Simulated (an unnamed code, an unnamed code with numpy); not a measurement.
# Calculated records

```json
{"subject": "CdF2: band edges, effective masses and transport", "lattice_ang": [[0.0, 2.6489, 2.6489], [2.6489, 0.0, 2.6489], [2.6489, 2.6489, 0.0]], "atoms": [["Cd", 0.0, 0.0, 0.0], ["F", 0.25, 0.25, 0.25], ["F", 0.75, 0.75, 0.75]], "method": "DFT LDA, scalar-relativistic, plane waves, PAW; PAW set soft_1", "program": "unnamed code and the unnamed code with numpy post-processing", "settings_of_one_run": "cutoff 420 eV, 8×8×8 k-mesh, fixed occupations, PAW set soft 1", "cost": "7 runs, 9.9 s in all on 4 threads of Arm Neoverse V1, shared host (the runs of this entry)", "notes": "Semilocal functionals usually give gaps that are too small, and light masses that are too light along with them. Spin–orbit coupling is left out, which can shift and split bands of the heavier elements.", "results": {"gap": "2.989 eV, indirect", "valence_band_maximum": "W", "conduction_band_minimum": "Γ", "electron_masses_m": "0.369, 0.369, 0.369", "hole_masses_m": "2.17, 2.17, 6.45", "hole_valleys": "6", "seebeck_coefficient_at_300_k_p_type_1e19_cm_minus3_x_y_z": "603, 603, 603 µV/K"}}
```

[Launcher and loader lines and one remark on files are left out of these logs.]

[Logs are printed without paths, hosts, clocks, repeated set-up lines and the standing remarks that a program may print on its own settings, such as how far it seeks lower states.]

[Hosts, paths, dates, database ids (printed as entryN), source tags and the programs' standing remarks are cut or masked in the printed files.]
